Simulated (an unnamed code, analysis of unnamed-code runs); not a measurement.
Computed results, one entry a study.

### Spin states of V_Ga in Ga2O3 (R-3c)

The cell holds 79 atoms: 31 Ga and 48 O. Its edges and angles: a = 10.798 Å, b = 10.798 Å, c = 10.798 Å, α = 55.9°, β = 55.9°, γ = 55.9°. It derives from Ga2O3 (space group R-3c). Nearest the centre at fractional (0.572, 0.572, 0.572): O35 at 2.13 Å, O66 at 2.14 Å, O57 at 2.14 Å, O68 at 2.23 Å, O39 at 2.24 Å, O60 at 2.24 Å, Ga73 at 2.70 Å, Ga21 at 2.89 Å.

| Quantity | Value |
| --- | --- |
| method | plane-wave PAW DFT, PBE; single point of a defect supercell from a chosen pattern of moments, total moment held; PAW set soft_1 (and 1 further level or step) |
| program | unnamed code and analysis of the unnamed code runs 0.2.0 |
| settings of one run | cutoff 420 eV, 1×1×1 k-mesh, smearing width 0.01 eV, host energy dense -1853.99 eV/atom, host miss at planned k 0.0121456 eV/atom, planned k 1x1x1 Gamma-centred, pattern (1, 0, 1, 1), neighbours (34, 65, 56, 67), PAW set soft 1, cell from the host's, relaxed in a run of its own |
| cost | 6 runs, 6 min in all on 4 threads of Arm Neoverse V1, shared host (the runs of this entry) |
| notes | The run is spin-polarised, with a total moment of 3.00 μB a cell (absolute 3.32). One k-point samples the zone, so gaps and level spacings can miss the band edges. What this leaves open: sampling at the zone centre alone can move energies of charged and open-shell states by tenths of an eV or more in cells of this size; PBE makes the gap too small and tends to spread out bound carriers; force components of up to 0.23 eV/Å remain in a run at the final settings. |
| lowest total moment (PBE) | 3 μB |
| next total moment (PBE) | 1 μB, 0.093 eV higher |

Under PBE the 6 starts end in 3 distinct energies; a total of 3 μB lies lowest, 0.093 eV under 1 μB. In the lowest state the spheres of these neighbours hold 1.36 of the 3 μB, so most of the spin lies outside them or farther off.

[Hosts, paths, dates, database ids (printed as entryN), source tags and the programs' standing remarks are cut or masked in the printed files.]
